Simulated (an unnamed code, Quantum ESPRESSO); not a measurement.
# MgS (Niningerite): converging a phonon run, part 3 of 5

Aim: how the phonons of MgS (Niningerite) move with one setting.

Quantum ESPRESSO 7.5; DFT PBE, scalar-relativistic, plane waves, PseudoDojo norm-conserving pseudopotentials.

So far. Step 6 (Modes with the sum rule): The rule also moves an optical mode by 6.8 cm⁻¹. Step 7 (Modes along a direction of q (1 0 0)): The field moves one mode, from 224 to 389 cm⁻¹; the others stay. The relaxed cell has a = 5.231 Å (conventional setting).

**11. Linear response at Γ, cutoff 42 Ry**

It starts from a fresh copy of the ground state of step 10.

ph.in

```
phonons
&INPUTPH
  prefix = 'x'
  outdir = './tmp'
  fildyn = 's.dyn'
  tr2_ph = 1.0d-18
  epsil  = .true.
/
0.000000000000 0.000000000000 0.000000000000
```

Command:

```sh
$ OMP_NUM_THREADS=1 mpirun -n 2 ph.x -nk 2 -in ph.in > ph.out
```

Output:

```text
[banners, grids, parts of the stress and lines that vanish by symmetry left out]
[banner, memory and clock lines left out]
Program PHONON v.7.5

[...]
Exchange-correlation= PBE
                           (   1   4   3   4   0   0   0)
[...]
kinetic-energy cut-off    =      42.0000  Ry
     charge density cut-off    =     168.0000  Ry
     convergence threshold     =      1.0E-18
[...]
Exchange-correlation= PBE
                           (   1   4   3   4   0   0   0)
[...]
q = (   0.0000000   0.0000000   0.0000000 )
     49 Sym.Ops. (with q -> -q+G )
     G cutoff =  415.8819  (   8801 G-vectors)     FFT grid: ( 30, 30, 30)
     number of k points=    29
[...]
Mode symmetry, O_h (m-3m)  point group:
[...]
Dielectric constant
[...]
End of electric fields calculation
          Dielectric constant in cartesian axis
          (       5.572944239      -0.000000000      -0.000000000 )
[...]
Ey  (       -0.00000        2.57096        0.00000 )
      Ez  (       -0.00000        0.00000        2.57096 )
           atom    2  S     Mean Z*:       -2.40240
      Ex  (       -2.40240        0.00000        0.00000 )
      Ey  (        0.00000       -2.40240       -0.00000 )
      Ez  (        0.00000       -0.00000       -2.40240 )
          Effective charges Sum: Mean:        0.16856
[...]
Effective charges (d Force / dE) in cartesian axis with asr applied:
           atom    1  Mg    Mean Z*:        2.48668
[...]
atom    2  S     Mean Z*:       -2.48668
[...]
q = (    0.000000000   0.000000000   0.000000000 )
[...]
freq (    1) =       1.646207 [THz] =      54.911564 [cm-1]
     freq (    2) =       1.646207 [THz] =      54.911564 [cm-1]
     freq (    3) =       1.646207 [THz] =      54.911564 [cm-1]
     freq (    4) =       6.861602 [THz] =     228.878398 [cm-1]
     freq (    5) =       6.861602 [THz] =     228.878398 [cm-1]
     freq (    6) =       6.861602 [THz] =     228.878398 [cm-1]
[...]
Mode symmetry, O_h (m-3m)  point group:
     freq (   1-   3) =         54.9  [cm-1]   --> T_1u G_15  G_4- I
     freq (   4-   6) =        228.9  [cm-1]   --> T_1u G_15  G_4- I
```

Hardware: 2 MPI ranks of Arm Neoverse N1, shared host.

**12. Self-consistent run for the response, cutoff 55 Ry**

scf.in

```
&CONTROL
  calculation = 'scf'
  prefix      = 'x'
  outdir      = './tmp'
  pseudo_dir  = './pseudo'
  tprnfor     = .true.
  tstress     = .true.
/
&SYSTEM
  ibrav       = 2
  celldm(1)   = 9.88576446
  nat         = 2
  ntyp        = 2
  ecutwfc     = 55.0
  occupations = 'fixed'
  nbnd        = 10
/
&ELECTRONS
  conv_thr         = 1.0d-12
  mixing_beta      = 0.7
  electron_maxstep = 100
/
ATOMIC_SPECIES
 Mg     24.3050  Mg.upf
 S      32.0600  S.upf
ATOMIC_POSITIONS crystal
 Mg     0.000000000   0.000000000   0.000000000
 S      0.500000000   0.500000000   0.500000000
K_POINTS automatic
 8 8 8 0 0 0
```

Command:

```sh
$ OMP_NUM_THREADS=1 mpirun -n 2 pw.x -nk 2 -in scf.in > scf.out
```

Output:

```text
[banners, grids, parts of the stress and lines that vanish by symmetry left out]
[banner, memory and clock lines left out]
Program PWSCF v.7.5

[...]
kinetic-energy cutoff     =      55.0000  Ry
     charge density cutoff     =     220.0000  Ry
     scf convergence threshold =      1.0E-12
[...]
Exchange-correlation= PBE
                           (   1   4   3   4   0   0   0)
[...]
48 Sym. Ops., with inversion, found
[...]
number of k points=    29
[...]
End of self-consistent calculation
[...]
highest occupied, lowest unoccupied level (ev):     6.2011    8.9145
!    total energy              =    -140.90239979 Ry
[...]
convergence has been achieved in  10 iterations
[...]
atom    1 type  1   force =     0.00000000    0.00000000   -0.00000000
     atom    2 type  2   force =    -0.00000000   -0.00000000    0.00000000
     Total force =     0.000000     Total SCF correction =     0.000000
[...]
total   stress  (Ry/bohr**3)                   (kbar)     P=     -454.28
[...]
XML data file, charge density, pseudopotentials, collected wavefunctions
```

**13. Zone-centre response, cutoff 55 Ry**

It starts from a fresh copy of the ground state of step 12.

ph.in is that of step 11.

Command:

```sh
$ OMP_NUM_THREADS=1 mpirun -n 2 ph.x -nk 2 -in ph.in > ph.out
```

Output:

```text
[banners, grids, parts of the stress and lines that vanish by symmetry left out]
[banner, memory and clock lines left out]
Program PHONON v.7.5

[...]
Exchange-correlation= PBE
                           (   1   4   3   4   0   0   0)
[...]
kinetic-energy cut-off    =      55.0000  Ry
     charge density cut-off    =     220.0000  Ry
     convergence threshold     =      1.0E-18
[...]
Exchange-correlation= PBE
                           (   1   4   3   4   0   0   0)
[...]
q = (   0.0000000   0.0000000   0.0000000 )
     49 Sym.Ops. (with q -> -q+G )
     G cutoff =  544.6073  (  13371 G-vectors)     FFT grid: ( 36, 36, 36)
     number of k points=    29
[...]
Mode symmetry, O_h (m-3m)  point group:
[...]
Dielectric constant
[...]
End of electric fields calculation
          Dielectric constant in cartesian axis
          (       5.477884324       0.000000000       0.000000000 )
[...]
Ey  (       -0.00000        2.38881        0.00000 )
      Ez  (       -0.00000        0.00000        2.38881 )
           atom    2  S     Mean Z*:       -2.36406
      Ex  (       -2.36406        0.00000        0.00000 )
      Ey  (        0.00000       -2.36406       -0.00000 )
      Ez  (        0.00000       -0.00000       -2.36406 )
          Effective charges Sum: Mean:        0.02476
[...]
Effective charges (d Force / dE) in cartesian axis with asr applied:
           atom    1  Mg    Mean Z*:        2.37643
[...]
atom    2  S     Mean Z*:       -2.37643
[...]
q = (    0.000000000   0.000000000   0.000000000 )
[...]
freq (    1) =       1.695474 [THz] =      56.554912 [cm-1]
     freq (    2) =       1.695474 [THz] =      56.554912 [cm-1]
     freq (    3) =       1.695474 [THz] =      56.554912 [cm-1]
     freq (    4) =       7.078717 [THz] =     236.120567 [cm-1]
     freq (    5) =       7.078717 [THz] =     236.120567 [cm-1]
     freq (    6) =       7.078717 [THz] =     236.120567 [cm-1]
[...]
Mode symmetry, O_h (m-3m)  point group:
     freq (   1-   3) =         56.6  [cm-1]   --> T_1u G_15  G_4- I
     freq (   4-   6) =        236.1  [cm-1]   --> T_1u G_15  G_4- I
```

**14. Ground state, cutoff 67 Ry**

scf.in, as its differences from that of step 12:

```diff
@@ -13,3 +13,3 @@
   ntyp        = 2
-  ecutwfc     = 55.0
+  ecutwfc     = 67.0
   occupations = 'fixed'
```

Command:

```sh
$ OMP_NUM_THREADS=1 mpirun -n 2 pw.x -nk 2 -in scf.in > scf.out
```

Output:

```text
[banners, grids, parts of the stress and lines that vanish by symmetry left out]
[banner, memory and clock lines left out]
Program PWSCF v.7.5

[...]
kinetic-energy cutoff     =      67.0000  Ry
     charge density cutoff     =     268.0000  Ry
     scf convergence threshold =      1.0E-12
[...]
Exchange-correlation= PBE
                           (   1   4   3   4   0   0   0)
[...]
48 Sym. Ops., with inversion, found
[...]
number of k points=    29
[...]
End of self-consistent calculation
[...]
highest occupied, lowest unoccupied level (ev):     6.1847    8.9310
!    total energy              =    -141.00328723 Ry
[...]
convergence has been achieved in  11 iterations
[...]
atom    1 type  1   force =    -0.00000000   -0.00000000    0.00000000
     atom    2 type  2   force =     0.00000000    0.00000000   -0.00000000
     Total force =     0.000000     Total SCF correction =     0.000000
[...]
total   stress  (Ry/bohr**3)                   (kbar)     P=      -53.33
[...]
XML data file, charge density, pseudopotentials, collected wavefunctions
```

**15. Linear response at Γ, cutoff 67 Ry**

It starts from a fresh copy of the ground state of step 14.

ph.in is that of step 13.

Command:

```sh
$ OMP_NUM_THREADS=1 mpirun -n 2 ph.x -nk 2 -in ph.in > ph.out
```

Output:

```text
[banners, grids, parts of the stress and lines that vanish by symmetry left out]
[banner, memory and clock lines left out]
Program PHONON v.7.5

[...]
Exchange-correlation= PBE
                           (   1   4   3   4   0   0   0)
[...]
kinetic-energy cut-off    =      67.0000  Ry
     charge density cut-off    =     268.0000  Ry
     convergence threshold     =      1.0E-18
[...]
Exchange-correlation= PBE
                           (   1   4   3   4   0   0   0)
[...]
q = (   0.0000000   0.0000000   0.0000000 )
     49 Sym.Ops. (with q -> -q+G )
     G cutoff =  663.4307  (  17933 G-vectors)     FFT grid: ( 40, 40, 40)
     number of k points=    29
[...]
Mode symmetry, O_h (m-3m)  point group:
[...]
Dielectric constant
[...]
End of electric fields calculation
          Dielectric constant in cartesian axis
          (       5.470072370       0.000000000      -0.000000000 )
[...]
Ey  (        0.00000        2.35551       -0.00000 )
      Ez  (        0.00000       -0.00000        2.35551 )
           atom    2  S     Mean Z*:       -2.35980
      Ex  (       -2.35980       -0.00000       -0.00000 )
      Ey  (       -0.00000       -2.35980        0.00000 )
      Ez  (       -0.00000        0.00000       -2.35980 )
          Effective charges Sum: Mean:       -0.00429
[...]
Effective charges (d Force / dE) in cartesian axis with asr applied:
           atom    1  Mg    Mean Z*:        2.35765
[...]
atom    2  S     Mean Z*:       -2.35765
[...]
q = (    0.000000000   0.000000000   0.000000000 )
[...]
freq (    1) =       1.633354 [THz] =      54.482810 [cm-1]
     freq (    2) =       1.633354 [THz] =      54.482810 [cm-1]
     freq (    3) =       1.633354 [THz] =      54.482810 [cm-1]
     freq (    4) =       7.026846 [THz] =     234.390352 [cm-1]
     freq (    5) =       7.026846 [THz] =     234.390352 [cm-1]
     freq (    6) =       7.026846 [THz] =     234.390352 [cm-1]
[...]
Mode symmetry, O_h (m-3m)  point group:
     freq (   1-   3) =         54.5  [cm-1]   --> T_1u G_15  G_4- I
     freq (   4-   6) =        234.4  [cm-1]   --> T_1u G_15  G_4- I
```

The highest optical mode without the LO-TO term lies at 234.4 cm⁻¹, -1.7 from the run before.

**16. Linear response at Γ, cutoff 84 Ry**

It starts from a fresh copy of the ground state of step 4.

ph.in is that of step 15.

Output:

```text
[banners, grids, parts of the stress and lines that vanish by symmetry left out]
[banner, memory and clock lines left out]
Program PHONON v.7.5

[...]
Exchange-correlation= PBE
                           (   1   4   3   4   0   0   0)
[...]
kinetic-energy cut-off    =      84.0000  Ry
     charge density cut-off    =     336.0000  Ry
     convergence threshold     =      1.0E-18
[...]
Exchange-correlation= PBE
                           (   1   4   3   4   0   0   0)
[...]
q = (   0.0000000   0.0000000   0.0000000 )
     49 Sym.Ops. (with q -> -q+G )
     G cutoff =  831.7639  (  25101 G-vectors)     FFT grid: ( 45, 45, 45)
     number of k points=    29
[...]
Mode symmetry, O_h (m-3m)  point group:
[...]
Dielectric constant
[...]
End of electric fields calculation
          Dielectric constant in cartesian axis
          (       5.469734369       0.000000000       0.000000000 )
[...]
Ey  (       -0.00000        2.35131        0.00000 )
      Ez  (       -0.00000        0.00000        2.35131 )
           atom    2  S     Mean Z*:       -2.36014
      Ex  (       -2.36014        0.00000        0.00000 )
      Ey  (        0.00000       -2.36014        0.00000 )
      Ez  (        0.00000       -0.00000       -2.36014 )
          Effective charges Sum: Mean:       -0.00883
[...]
Effective charges (d Force / dE) in cartesian axis with asr applied:
           atom    1  Mg    Mean Z*:        2.35573
[...]
atom    2  S     Mean Z*:       -2.35573
[...]
q = (    0.000000000   0.000000000   0.000000000 )
[...]
freq (    1) =       1.377508 [THz] =      45.948726 [cm-1]
     freq (    2) =       1.377508 [THz] =      45.948726 [cm-1]
     freq (    3) =       1.377508 [THz] =      45.948726 [cm-1]
     freq (    4) =       6.918025 [THz] =     230.760472 [cm-1]
     freq (    5) =       6.918025 [THz] =     230.760472 [cm-1]
     freq (    6) =       6.918025 [THz] =     230.760472 [cm-1]
[...]
Mode symmetry, O_h (m-3m)  point group:
     freq (   1-   3) =         45.9  [cm-1]   --> T_1u G_15  G_4- I
     freq (   4-   6) =        230.8  [cm-1]   --> T_1u G_15  G_4- I
```

Hardware: 2 MPI ranks.

The highest optical mode without the LO-TO term lies at 230.8 cm⁻¹, -3.6 from the run before.

**17. Self-consistent run for the response, cutoff 105 Ry**

scf.in, as its differences from that of step 14:

```diff
@@ -13,3 +13,3 @@
   ntyp        = 2
-  ecutwfc     = 67.0
+  ecutwfc     = 105.0
   occupations = 'fixed'
```

Command:

```sh
$ OMP_NUM_THREADS=1 mpirun -n 2 pw.x -nk 2 -in scf.in > scf.out
```

Output:

```text
[banners, grids, parts of the stress and lines that vanish by symmetry left out]
[banner, memory and clock lines left out]
Program PWSCF v.7.5

[...]
kinetic-energy cutoff     =     105.0000  Ry
     charge density cutoff     =     420.0000  Ry
     scf convergence threshold =      1.0E-12
[...]
Exchange-correlation= PBE
                           (   1   4   3   4   0   0   0)
[...]
48 Sym. Ops., with inversion, found
[...]
number of k points=    29
[...]
End of self-consistent calculation
[...]
highest occupied, lowest unoccupied level (ev):     6.1819    8.9324
!    total energy              =    -141.01079037 Ry
[...]
convergence has been achieved in  10 iterations
[...]
atom    1 type  1   force =    -0.00000000   -0.00000000   -0.00000000
     atom    2 type  2   force =     0.00000000    0.00000000    0.00000000
     Total force =     0.000000     Total SCF correction =     0.000000
[...]
total   stress  (Ry/bohr**3)                   (kbar)     P=        0.02
[...]
XML data file, charge density, pseudopotentials, collected wavefunctions
```

**18. Linear response at Γ, cutoff 105 Ry**

It starts from a fresh copy of the ground state of step 17.

ph.in is that of step 16.

Command:

```sh
$ OMP_NUM_THREADS=1 mpirun -n 2 ph.x -nk 2 -in ph.in > ph.out
```

Output:

```text
[banners, grids, parts of the stress and lines that vanish by symmetry left out]
[banner, memory and clock lines left out]
Program PHONON v.7.5

[...]
Exchange-correlation= PBE
                           (   1   4   3   4   0   0   0)
[...]
kinetic-energy cut-off    =     105.0000  Ry
     charge density cut-off    =     420.0000  Ry
     convergence threshold     =      1.0E-18
[...]
Exchange-correlation= PBE
                           (   1   4   3   4   0   0   0)
[...]
q = (   0.0000000   0.0000000   0.0000000 )
     49 Sym.Ops. (with q -> -q+G )
     G cutoff = 1039.7049  (  35053 G-vectors)     FFT grid: ( 45, 45, 45)
     number of k points=    29
[...]
Mode symmetry, O_h (m-3m)  point group:
[...]
Dielectric constant
[...]
End of electric fields calculation
          Dielectric constant in cartesian axis
          (       5.469893350       0.000000000       0.000000000 )
[...]
Ey  (        0.00000        2.35129       -0.00000 )
      Ez  (        0.00000       -0.00000        2.35129 )
           atom    2  S     Mean Z*:       -2.36016
      Ex  (       -2.36016       -0.00000       -0.00000 )
      Ey  (       -0.00000       -2.36016        0.00000 )
      Ez  (       -0.00000        0.00000       -2.36016 )
          Effective charges Sum: Mean:       -0.00887
[...]
Effective charges (d Force / dE) in cartesian axis with asr applied:
           atom    1  Mg    Mean Z*:        2.35572
[...]
atom    2  S     Mean Z*:       -2.35572
[...]
q = (    0.000000000   0.000000000   0.000000000 )
[...]
freq (    1) =       1.375076 [THz] =      45.867592 [cm-1]
     freq (    2) =       1.375076 [THz] =      45.867592 [cm-1]
     freq (    3) =       1.375076 [THz] =      45.867592 [cm-1]
     freq (    4) =       6.917058 [THz] =     230.728219 [cm-1]
     freq (    5) =       6.917058 [THz] =     230.728219 [cm-1]
     freq (    6) =       6.917058 [THz] =     230.728219 [cm-1]
[...]
Mode symmetry, O_h (m-3m)  point group:
     freq (   1-   3) =         45.9  [cm-1]   --> T_1u G_15  G_4- I
     freq (   4-   6) =        230.7  [cm-1]   --> T_1u G_15  G_4- I
```

The highest optical mode without the LO-TO term lies at 230.7 cm⁻¹, -0.0 from the run before.

**19. The series together: ecutwfc**

No sum rule. Series, by row:

| ecutwfc (Ry) | mode 1 (cm⁻¹) | mode 2 (cm⁻¹) | mode 3 (cm⁻¹) | mode 4 (cm⁻¹) | mode 5 (cm⁻¹) | mode 6 (cm⁻¹) | mean ε∞ | pressure (GPa) |
| --- | --- | --- | --- | --- | --- | --- | --- | --- |
| 29 | 66.81 | 66.81 | 66.81 | 266.7 | 266.7 | 266.7 | 5.984 | -569.2 |
| 42 | 54.91 | 54.91 | 54.91 | 228.9 | 228.9 | 228.9 | 5.573 | -213.8 |
| 55 | 56.55 | 56.55 | 56.55 | 236.1 | 236.1 | 236.1 | 5.478 | -45.43 |
| 67 | 54.48 | 54.48 | 54.48 | 234.4 | 234.4 | 234.4 | 5.47 | -5.33 |
| 84 | 45.95 | 45.95 | 45.95 | 230.8 | 230.8 | 230.8 | 5.47 | -0.01 |
| 105 | 45.87 | 45.87 | 45.87 | 230.7 | 230.7 | 230.7 | 5.47 | 0 |

Shifts of the modes along the series. Table of frequency less that of the tightest run, optical mode 1 by ecutwfc:

| ecutwfc (Ry) | frequency less that of the tightest run, optical mode 1 (cm⁻¹) |
| --- | --- |
| 29.0 | 36 |
| 42.0 | -1.85 |
| 55.0 | 5.39 |
| 67.0 | 3.66 |
| 84.0 | 0.03 |
| 105.0 | 0 |

The optical modes lie up to 36.0 cm⁻¹ from the reference run of the series, and 0.03 cm⁻¹ in the run next to it. These are the frequencies of ph.x before the sum rule.

**20. Ground state, conv_thr 0.0001 Ry**

scf.in, as its differences from that of step 17:

```diff
@@ -13,3 +13,3 @@
   ntyp        = 2
-  ecutwfc     = 105.0
+  ecutwfc     = 84.0
   occupations = 'fixed'
@@ -18,3 +18,3 @@
 &ELECTRONS
-  conv_thr         = 1.0d-12
+  conv_thr         = 1.0d-04
   mixing_beta      = 0.7
```

Command:

```sh
$ OMP_NUM_THREADS=1 mpirun -n 2 pw.x -nk 2 -in scf.in > scf.out
```

Output:

```text
[banners, grids, parts of the stress and lines that vanish by symmetry left out]
[banner, memory and clock lines left out]
Program PWSCF v.7.5

[...]
kinetic-energy cutoff     =      84.0000  Ry
     charge density cutoff     =     336.0000  Ry
     scf convergence threshold =      1.0E-04
[...]
Exchange-correlation= PBE
                           (   1   4   3   4   0   0   0)
[...]
48 Sym. Ops., with inversion, found
[...]
number of k points=    29
[...]
End of self-consistent calculation
[...]
highest occupied, lowest unoccupied level (ev):     6.1649    8.9306
!    total energy              =    -141.01074129 Ry
[...]
convergence has been achieved in   4 iterations
[...]
atom    1 type  1   force =     0.00000000    0.00000000    0.00000000
     atom    2 type  2   force =     0.00000000    0.00000000    0.00000000
     Total force =     0.000000     Total SCF correction =     0.000000
[...]
total   stress  (Ry/bohr**3)                   (kbar)     P=        2.57
[...]
XML data file, charge density, pseudopotentials, collected wavefunctions
```

(Continued in part 4 of 5.)

[Host names and launcher messages were left out of these logs when they were recorded.]

[Logs are printed without paths, hosts, clocks, repeated set-up lines and the standing remarks that a program may print on its own settings, such as how far it seeks lower states.]

[Hosts, paths, dates, database ids (printed as entryN), source tags and the programs' standing remarks are cut or masked in the printed files.]
